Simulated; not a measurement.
Wanted: a high index at 1550 nm with the onset over 1.2 eV, as computed with an electronic-structure code, PBE, independent particles, without spin-orbit coupling.

Question: Which candidate fits best?
A. SiO2 (P4_12_12)
B. CuI (F-43m)
C. RaF2 (Fm-3m)
D. CsSnI3 (Pm-3m)
E. BN (P6_3/mmc)

Answer: E. BN: onset 4.66 eV, n(1550 nm) = 2.21, ε∞ 4.84/3.02; CuI: onset 1.20 eV, n(1550 nm) = 2.67, ε∞ 6.80; SiO2: onset 7.41 eV, n(1550 nm) = 1.54, ε∞ 2.35/2.38; RaF2: onset 6.23 eV, n(1550 nm) = 1.61, ε∞ 2.60; CsSnI3: onset 0.45 eV, n(1550 nm) = 3.24, ε∞ 10.04. Onset means α over 10⁴ cm⁻¹ along the first axis, or the direct gap if that lies higher, at a semilocal gap, which is as a rule too small; an indirect gap lets a real crystal absorb weakly lower down.

Wall times in the study that this comes from, which may hold more runs than are used here (PBE), on shared hosts:

| run | formula | atoms | k-mesh | cutoff | dense mesh | hardware | wall time |
| --- | --- | --- | --- | --- | --- | --- | --- |
| SCF and bands | CuI | 2 | 7×7×7 | 420 eV | – | 4 threads of Intel Xeon at 2.70GHz | 2.1 s |
| SCF and optical response | CuI | 2 | 7×7×7 | 420 eV | 6×6×6 | 4 threads of Intel Xeon at 2.70GHz | 7.4 s |
| SCF and bands | SiO2 | 12 | 5×5×4 | 420 eV | – | 4 threads of AMD EPYC 9R14 (Zen 4) | 6.3 s |
| SCF and optical response | SiO2 | 12 | 5×5×4 | 420 eV | 4×4×4 | 4 threads of AMD EPYC 9R14 (Zen 4) | 33 s |
| SCF and bands | BN | 4 | 10×10×4 | 420 eV | – | 4 threads of Intel Xeon Platinum 8488C (Sapphire Rapids) | 0.51 s |
| SCF and optical response | BN | 4 | 10×10×4 | 420 eV | 12×12×4 | 4 threads of Intel Xeon Platinum 8488C (Sapphire Rapids) | 9 s |
| SCF and bands | RaF2 | 3 | 6×6×6 | 540 eV | – | 4 threads of Intel Xeon Platinum 8488C (Sapphire Rapids) | 2.5 s |
| SCF and optical response | RaF2 | 3 | 6×6×6 | 540 eV | 8×8×8 | 4 threads of Intel Xeon Platinum 8488C (Sapphire Rapids) | 8.8 s |
| SCF and bands | CsSnI3 | 5 | 4×4×4 | 420 eV | – | 4 threads of AMD EPYC 9R45 (Zen 5) | 2.2 s |
| SCF and optical response | CsSnI3 | 5 | 4×4×4 | 420 eV | 6×6×6 | 4 threads of AMD EPYC 9R45 (Zen 5) | 25 s |
